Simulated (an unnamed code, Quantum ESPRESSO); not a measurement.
# CsI (Pm-3m): phonons by linear response, part 4 of 4

Wanted: phonon bands, density of states and zone-centre response of CsI (Pm-3m).

Quantum ESPRESSO 7.5; DFT PBEsol, scalar-relativistic, plane waves, PseudoDojo norm-conserving pseudopotentials.

So far. Step 9 (Modes with the sum rule): The rule moves no optical mode by more than 0.1 cm⁻¹. Step 11 (The LO-TO splitting (1 0 0)): The field moves one mode, from 58 to 87 cm⁻¹; the others stay.

## Step 13: Cross-check with the unnamed code

The same cell goes through another code at the same cutoff. The files are of one family, but the unnamed code's library holds files of its own making for some heavy elements, so those for I may differ. Its k mesh is centred on Γ.

This step: DFT PBEsol, scalar-relativistic, plane waves, norm-conserving pseudopotentials of its library (PseudoDojo's, some remade) (unnamed code).

Input file input.yaml:

```yaml
crystal:
  lattice:
    - [4.5079076312, 0.0, 0.0]
    - [0.0, 4.5079076312, 0.0]
    - [0.0, 0.0, 4.5079076312]
  atoms:
    - { symbol: Cs, position: [0.0, 0.0, 0.0] }
    - { symbol: I, position: [0.5, 0.5, 0.5] }
kpoints:
  mp_grid: { grid: [4, 4, 4] }
hamiltonian:
  xc: pbesol
  pseudopotentials: { kind: nc, accuracy: standard }
scf:
  occupations: { method: fixed }
output:
  eigenvalues: true
basis:
  ecutwfc: 952.399
phonons:
  method: dfpt
  dielectric: true
  rigid_motions: translations
  qmesh: [2, 2, 2]
  temperatures: { t_max: 1000, t_step: 50 }
  qpath:
    path:
      - [[0.0, 0.0, 0.0], [0.0, 0.5, 0.0], [0.5, 0.5, 0.0], [0.0, 0.0, 0.0], [0.5, 0.5, 0.5], [0.0, 0.5, 0.0]]
      - [[0.5, 0.5, 0.5], [0.5, 0.5, 0.0]]
    npoints: 12
```

On the command line:

```bash
$ dft run input.yaml --threads 2 --pin off --max-ram 4096MiB --backend cpu --events-out ev --progress --plain --runs-dir out
```

Numbers of over 12 decimals in the logs are rounded to 6 here.

The program printed:

```text
Engine: dft, x86_64-unknown-linux-gnu
Pseudopotentials: kind: nc
Pseudopotential: Cs, nc, valence charge 9, recommended cutoff 680.284656 eV (normal), Cs.nc.paw (PseudoDojo's, or run here from an input of PseudoDojo's; its table is named by hamiltonian.pseudopotentials.accuracy)
Pseudopotential: I, nc, valence charge 7, recommended cutoff 952.398519 eV (normal), I.nc.paw (PseudoDojo's, or run here from an input of PseudoDojo's; its table is named by hamiltonian.pseudopotentials.accuracy)
Functional definition: PBEsol
  exchange = pbesol_x
  correlation = pbesol_c
Crystal: 2 atoms, lattice volume = 91.606 Å³
Basis set: ecut = 952.399 eV, 6043 PW (Γ), exchange–correlation on 96×96×96 points (8 copies of the dense FFT grid, shifted against one another)
Bands: 12, of which v1, the nominal top of the filled ones, is band 8 counted from 1 (7 counted from 0)
Symmetry: 48 space group operations
k-points: 18 of 64 (irreducible under 8 space group operations, time reversal used)
Non-local potential: Cs, projectors of the file, l = 0: 2, l = 1: 2, l = 2: 2, l = 3: 2
Non-local potential: I, projectors of the file, l = 0: 2, l = 1: 2, l = 2: 2, l = 3: 2
Initial density: superposition of atomic densities (chi_scale 0.1, normalization cell, long waves kept (reshape's long-wave potential 0.00 eV rms))
Initial wavefunctions: pseudopotential atomic-orbital guess
Functional: x = pbesol(κ = 0.804, μ = 0.123457), c = pbesol(β = 0.046)
SCF iter   1: F=—  HF=-991.843120 eV  |F-HF|=—  |Δ(HF+E_count)|=         —  Δρ=1.89e-2  dr2=8.60e-1  ethr=3.10e-3  ⟨swp⟩=6.6  Hψ=1317  notcnv=0  defer=14
preconditioner: auto → Resta (q_TF=auto, 2.040 Å⁻¹)  ε∞=2.9  [insulator: Δε(μ)=2.965 eV  Ē_g=10.630 eV  n_scr=18 (ndim 8)  ℏωp=14.5 eV  f_vac=0.000  ε∞_Penn≈2.9]
SCF iter   2: F=—  HF=-991.539795 eV  |F-HF|=—  |Δ(HF+E_count)|=   3.03e-1  Δρ=6.98e-3  dr2=1.35e-1  ethr=3.10e-3  ⟨swp⟩=3.6  Hψ=506  notcnv=0  defer=28
SCF iter   3: F=—  HF=-991.486110 eV  |F-HF|=—  |Δ(HF+E_count)|=   5.37e-2  Δρ=1.88e-3  dr2=5.00e-3  ethr=8.43e-4  ⟨swp⟩=3.2  Hψ=414  notcnv=0  defer=30
SCF iter   4: F=—  HF=-991.487418 eV  |F-HF|=—  |Δ(HF+E_count)|=   1.31e-3  Δρ=3.16e-4  dr2=1.37e-4  ethr=3.13e-5  ⟨swp⟩=2.9  Hψ=531  notcnv=0  defer=35
SCF iter   5: F=—  HF=-991.487490 eV  |F-HF|=—  |Δ(HF+E_count)|=   7.20e-5  Δρ=4.24e-5  dr2=2.75e-6  ethr=8.54e-7  ⟨swp⟩=2.0  Hψ=386  notcnv=0  defer=34
SCF iter   6: F=—  HF=-991.487491 eV  |F-HF|=—  |Δ(HF+E_count)|=   1.67e-6  Δρ=6.71e-6  dr2=4.40e-8  ethr=1.72e-8  ⟨swp⟩=2.1  Hψ=359  notcnv=0  defer=30
SCF iter   7: F=—  HF=-991.487480 eV  |F-HF|=—  |Δ(HF+E_count)|=   1.15e-5  Δρ=1.02e-6  dr2=1.25e-9  ethr=2.75e-10  ⟨swp⟩=2.7  Hψ=419  notcnv=0  defer=23
SCF iter   8: F=-991.487480 eV  HF=-991.487480 eV  |F-HF|=2.90e-11  |Δ(HF+E_count)|=  7.98e-10  Δρ=1.26e-7  dr2=2.35e-11  ethr=1.00e-12  ⟨swp⟩=13.9  Hψ=2215  notcnv=0
SCF 1 converged in 8 iterations: F = -991.487480 eV  dr2 = 2.35e-11
DFPT response loops at Γ: preconditioner auto → none (the input reference at scf.mixing.eps_inf says where Resta's filter doesn't serve); β = 0.50; Broyden in place of MSR1
── the response to a field inside a basis, on 6×6×6 k-points: an SCF that follows is theirs, and a resumed run solves both again ──
Bands: 9, of which v1, the nominal top of the filled ones, is band 8 counted from 1 (7 counted from 0)
k-points: 10 of 216
Initial density: handed on by an earlier stage of this run
Initial wavefunctions: pseudopotential atomic-orbital guess (no wavefunctions were taken with the density)
Eigensolver: Dense (10 Hₖ)
SCF iter   1: F=—  HF=-991.488765 eV  |F-HF|=—  |Δ(HF+E_count)|=         —  Δρ=1.01e-4  dr2=1.47e-5  ethr=1.00e-1
preconditioner: auto → Resta (q_TF=auto, 2.040 Å⁻¹)  ε∞=3.1  [insulator: Δε(μ)=4.483 eV  Ē_g=9.949 eV  n_scr=18 (ndim 8)  ℏωp=14.5 eV  f_vac=0.000  ε∞_Penn≈3.1]
SCF iter   2: F=—  HF=-991.488763 eV  |F-HF|=—  |Δ(HF+E_count)|=   2.04e-6  Δρ=4.74e-5  dr2=2.88e-6  ethr=9.20e-8
SCF iter   3: F=-991.488764 eV  HF=-991.488764 eV  |F-HF|=7.41e-8  |Δ(HF+E_count)|=   1.99e-7  Δρ=8.82e-6  dr2=7.07e-8  ethr=1.80e-8
SCF 1 converged in 3 iterations: F = -991.488764 eV  dr2 = 7.07e-8
DFPT response loops at Γ: mixed as the last ones told, above
WARN: field response: ε∞ stands inside a basis, on 6×6×6 points; the force constants stand on the 4×4×4 k-mesh, whose period is 10.98 times the interband length at k = (0.0000, 0.0000, 0.0000), direct gap 3.917 eV, under 14: take them and everything formed from them as unconverged, and compare with a denser kpoints.mp_grid
NSCF: frozen V_eff on 10 k-points
NSCF: frozen V_eff on 54 k-points
DFPT response loops at q = (0, 0, -0.5) (fractional): preconditioner auto → Resta (q_TF=auto, 2.040 Å⁻¹)  ε∞=4.0 (no band partly filled); β = 1.00, the filter's whole step (`scf.mixing.beta` (0.50) is not read by the response loops at its default; to damp them type it under 1.00, their step now; it binds the ground state too); Broyden in place of MSR1
NSCF: frozen V_eff on 54 k-points
DFPT response loops at q = (0, -0.5, -0.5) (fractional): preconditioner auto → none (the input reference at scf.mixing.eps_inf says where Resta's filter doesn't serve); β = 0.50; Broyden in place of MSR1
NSCF: frozen V_eff on 36 k-points
DFPT response loops at q = (-0.5, -0.5, -0.5) (fractional): mixed as the last ones told, above
SCF converged after 8 iterations
Free energy (F): -991.487480 eV
Harris-Foulkes:  -991.487480 eV  (|F-HF|=2.90e-11)
Internal energy: -991.487480 eV  (E = F + TS)
E sigma→0 (E₀):  -991.487480 eV
Fermi energy:    3.361718 eV
--- Per-component energies (eV) ---
  E_band       = -55.109851
  E_kinetic    = 227.268706
  E_local      = -423.367389  (includes V_loc(G=0)·N_el)
  E_nonlocal   = 144.489785
  E_hartree    = 105.462835
  E_xc         = -294.850561
  E_vxc        = -214.426624  (∫ρ·V_xc dr)
  E_ewald      = -750.490857
  E_smearing   = -0.000000  (= −TS)
  E_closure    = 0.000000  (closes the sum)
  Σ components = -991.487480   (vs F -991.487480, Δ=0.00e0)
--- Band table (eV; the first three rows and the last of 18) ---
  k-point 0: bands = [... 4 lower, -3.6226, 3.2818, 3.2818, 3.2818, 7.1987, 7.3929, 7.3929, 11.2113]
  k-point 1: bands = [... 4 lower, -3.5845, 2.3454, 3.1918, 3.1918, 7.7717, 8.3358, 8.7788, 11.0714]
  k-point 2: bands = [... 4 lower, -3.5455, 1.6730, 3.0978, 3.0978, 8.4700, 9.8743, 9.9579, 10.1880]
  k-point 17: bands = [... 4 lower, -3.9092, 1.9357, 1.9357, 1.9357, 10.5506, 10.5506, 10.5506, 11.3700]
--- Phonons (Γ-DFPT): 2 representative perturbations + reference, on 18 of 64 k-points (Σ response iterations 6) ---
  k mesh reduced under 8 symmetry operations, with k and −k counted as one. Each operation leaves every solved perturbation unchanged. A smaller set is not considered because the run solves the response to a homogeneous field
  ASR residual: 1.325e-4 → 0.000e0 eV/Å²; symmetrization residual: 1.745e-5 eV/Å²
  ASR residual per site (eV/Å²): 1.33e-4 3.52e-5
  Γ frequencies (cm⁻¹): 0.00 0.00 0.00 57.77 57.77 57.77
  ε∞ (high-frequency dielectric tensor):
        3.498208    -0.000000     0.000000
       -0.000000     3.498208     0.000000
        0.000000     0.000000     3.498208
  ε⁰ (static dielectric tensor: ions relaxed, cell fixed):
        7.825807    -0.000000    -0.000000
       -0.000000     7.825807    -0.000000
       -0.000000    -0.000000     7.825807
  ε⁰ − ε∞ (ionic part):
        4.327599     0.000000    -0.000000
        0.000000     4.327599    -0.000000
       -0.000000    -0.000000     4.327599
  softest optical mode at Γ: 57.77 cm⁻¹; the repairs (sum rule, projections) moved no ω² at Γ by more than (0.70 cm⁻¹)²
  Born effective charges Z* (e; rows j = field, columns β = displacement):
    site 0:
         1.32121    0.00000    0.00000
         0.00000    1.32121    0.00000
        -0.00000    0.00000    1.32121
    site 1:
        -1.32121   -0.00000    0.00000
        -0.00000   -1.32121    0.00000
         0.00000    0.00000   -1.32121
  Z* charge neutrality: 3.650e-3 e pre-enforcement
  solved inside a basis spanned on kpoints, on 6×6×6 k-points, its susceptibility summed on 8×8×8: ε∞ is read to err by 1.0e-2, Z* by 1.2e-2 e (field_mesh: kpoints solves on kpoints); Z* is corrected for what the basis lacks
  optical modes at Γ without the LO–TO term, one row a degenerate level:
      ω (cm⁻¹)  modes    IR ((D/Å)²/amu)
         57.77      3             1.8611
  optical modes at Γ + LO–TO along q̂ = [1.0000, 0.0000, 0.0000]:
      ω (cm⁻¹)  modes    IR ((D/Å)²/amu)
         57.77      2             1.2407
         86.41      1             0.6204
  optical modes at Γ + LO–TO along q̂ = [0.0000, 1.0000, 0.0000]:
      ω (cm⁻¹)  modes    IR ((D/Å)²/amu)
         57.77      2             1.2407
         86.41      1             0.6204
  optical modes at Γ + LO–TO along q̂ = [0.0000, 0.0000, 1.0000]:
      ω (cm⁻¹)  modes    IR ((D/Å)²/amu)
         57.77      2             1.2407
         86.41      1             0.6204
--- Phonons (arbitrary-q DFPT): 4 irreducible q on the 2×2×2 mesh ---
  q = [0.0000, 0.0000, 0.0000] (star 1, of the zone-centre solve; hermiticity 4.38e-5, symmetrization 6.96e-15): -0.00 0.00 0.00 57.77 57.77 57.77
  q = [0.0000, 0.0000, -0.5000] (star 3, 4 solved perturbations in 90 linear systems a pass and spin channel, the states on 27 of 64 k-point pairs; hermiticity 4.20e-14, symmetrization 1.02e-13): 37.94 37.94 43.29 43.29 67.10 68.18
  q = [0.0000, -0.5000, -0.5000] (star 3, 4 solved perturbations in 90 linear systems a pass and spin channel, the states on 27 of 64 k-point pairs; hermiticity 6.71e-7, symmetrization 1.22e-13): 35.31 39.35 40.55 40.55 66.16 66.16
  q = [-0.5000, -0.5000, -0.5000] (star 1, 2 solved perturbations on 18 of 64 k-point pairs; hermiticity 4.32e-14, symmetrization 6.15e-13): 51.63 51.63 51.63 58.02 58.02 58.02
  sum rule: each row above includes the acoustic sum rule's correction from the zone centre's row sums; it moved no ω² by more than (0.52 cm⁻¹)²
  mesh force constants: q→R imaginary residual 1.58e-17; ASR residual 1.325e-4 → 0.000e0 eV/Å²; symmetrization residual 8.882e-16 eV/Å²
  interpolated dispersion: 75 rows × 6 modes
  density of states and harmonic sums: on the 14×14×14 q-mesh, interpolated from the force constants of a 2×2×2 supercell (with the dipole–dipole term)
  largest difference from the sums on the solved wave vectors: F 1.06e-1 eV, S 1.38e-4 and C_V 3.22e-5 eV/K
  zero-point energy: 0.018242 eV/cell   skipped modes (ω ≤ 0): 3   left out of the sums: 1.82e-4 of the cell's modes: C_V's classical limit lies that fraction below 3 k_B per atom; for a crystal, a wire or a layer, F and S can be off by more, and a phonons.interpolated_qmesh denser along its periods is the remedy for the sampling
```

It took 44 s on 2 threads of Intel Xeon Platinum 8488C (Sapphire Rapids), shared host; peak memory 0.82 GiB.

This step gave:

```yaml
sum_rule_residual_before_enforcement: 1.33e-4 eV/Å²
miss_of_the_charge_sum_rule: 0.003650 e
estimated_error_of_the_dielectric_tensor: 0.01042
estimated_error_of_the_born_charges: 0.01232 e
mean_frequency: 49 cm⁻¹
debye_temperature_second_moment: 94 K
logarithmic_mean_frequency: 47 cm⁻¹
highest_optical_zone_centre_mode_no_lo_to_term: 57.77 cm⁻¹
lowest_optical_zone_centre_mode: 57.77 cm⁻¹
mean_high_frequency_dielectric_constant: 3.498
largest_born_charge_in_size_third_of_the_trace: 1.321 e
mean_static_dielectric_constant: 7.826
highest_mode_moved_by_the_lo_to_term: 86.41 cm⁻¹
lowest_mode_on_the_q_mesh_acoustic_ones_at_the_zone_centre_apart: 35.31 cm⁻¹
```

Transverse modes. Lines of the infrared spectrum (strongest = 100):

| position (cm⁻¹) | label | IR intensity ((D/Å)²/amu), degenerate modes summed, relative |
| --- | --- | --- |
| 58 | T1u | 100 |

The log warns that the force constants on this k mesh are to be taken as unconverged.

## Step 14: The two compared: QE PseudoDojo and the unnamed code, library NC

Worked out from the results:

```
root-mean-square difference             : 0.06 cm⁻¹
largest difference                      : 0.11 cm⁻¹
root-mean-square difference on the path : 0.1 cm⁻¹
largest difference on the path          : 0.6 cm⁻¹
```

The 12 of 21 modes that differ most. Frequencies side by side:

| q (reciprocal lattice) | mode | QE PseudoDojo (cm⁻¹) | unnamed code, library NC (cm⁻¹) |
| --- | --- | --- | --- |
| 0 0 0 | 4 | 57.81 | 57.77 |
| 0 0 0 | 5 | 57.81 | 57.77 |
| 0 0 0 | 6 | 57.81 | 57.77 |
| 0 0 -0.5 | 3 | 43.31 | 43.29 |
| 0 0 -0.5 | 4 | 43.31 | 43.29 |
| 0 0 -0.5 | 5 | 67.2 | 67.1 |
| 0 -0.5 -0.5 | 1 | 35.29 | 35.31 |
| 0 -0.5 -0.5 | 5 | 66.25 | 66.16 |
| 0 -0.5 -0.5 | 6 | 66.25 | 66.16 |
| -0.5 -0.5 -0.5 | 4 | 58.13 | 58.02 |
| -0.5 -0.5 -0.5 | 5 | 58.13 | 58.02 |
| -0.5 -0.5 -0.5 | 6 | 58.13 | 58.02 |

The two runs side by side. Further quantities:

| quantity | QE PseudoDojo | unnamed code, library NC |
| --- | --- | --- |
| mean ε∞ | 3.59 | 3.498 |
| largest Born charge in size (e; the first before, the second after the charge sum rule) | 1.384 | 1.321 |

The interpolated bands of the two lie on top of each other.

At the solved wavevectors the largest difference (acoustic modes at Γ apart) is 0.2 % of the highest mode; the largest Born charge differs by 4.8 %.

## Step 15: Results

```json
{
 "space group after relaxation": "Pm-3m",
 "volume per atom": "45.8 Å³",
 "gap on the k-mesh": "3.84 eV",
 "highest optical zone-centre mode (no LO-TO term)": "57.8 cm⁻¹",
 "highest mode moved by the LO-TO term (probably not converged in the k mesh)": "87.0 cm⁻¹",
 "mean high-frequency dielectric constant (probably not converged in the k mesh)": "3.59",
 "largest Born charge in size (third of the trace) (probably not converged in the k mesh)": "1.38 e",
 "mean static dielectric constant (probably not converged in the k mesh)": "8.12",
 "q mesh": "2×2×2",
 "lowest mode on the q mesh (acoustic ones at the zone centre apart)": "35.3 cm⁻¹",
 "zero-point energy per atom": "9.14 meV",
 "heat capacity at 300 K": "24.8 J/(mol atoms K)",
 "vibrational entropy at 300 K": "62.1 J/(mol atoms K)",
 "imaginary modes on the q mesh": "none",
 "largest difference from the unnamed code, library NC": "0.11 cm⁻¹"
}
```

**Reading.** CsI (Pm-3m) is dynamically stable on the 2×2×2 mesh; its spectrum reaches 87 cm⁻¹. At the PBEsol level the optical modes of CsI (Pm-3m) at the zone centre (no LO-TO term) lie at 58 cm⁻¹. Along the directions run, the highest mode that the macroscopic field moves lies at 87 cm⁻¹. Lattice motion raises the mean dielectric constant from 3.590 to 8.124. The Born charges miss their sum rule by 0.060 e, a sign that the k mesh or the cutoff is short for the field response. ε∞, the Born charges and what follows from them are probably not converged in the k mesh. The Lyddane-Sachs-Teller relation holds: (ωLO/ωTO)² is 2.26 and ε₀/ε∞ is 2.26. QE PseudoDojo and the unnamed code, library NC agree to 0.11 cm⁻¹ (0.2 % of the highest mode compared) on all solved modes but the acoustic ones at Γ, without the LO-TO term. These are harmonic frequencies at zero temperature: anharmonic shifts and linewidths and thermal expansion are left out. Spin-orbit coupling is left out, which can matter for the heavy elements here. The unnamed code's log warns that force constants on this k mesh are to be taken as unconverged, an error that the frequencies of both programs share.

[Host names and launcher messages were left out of these logs when they were recorded.]

[Logs are printed without paths, hosts, clocks, repeated set-up lines and the standing remarks that a program may print on its own settings, such as how far it seeks lower states.]

[Hosts, paths, dates, database ids (printed as entryN), source tags and the programs' standing remarks are cut or masked in the printed files.]
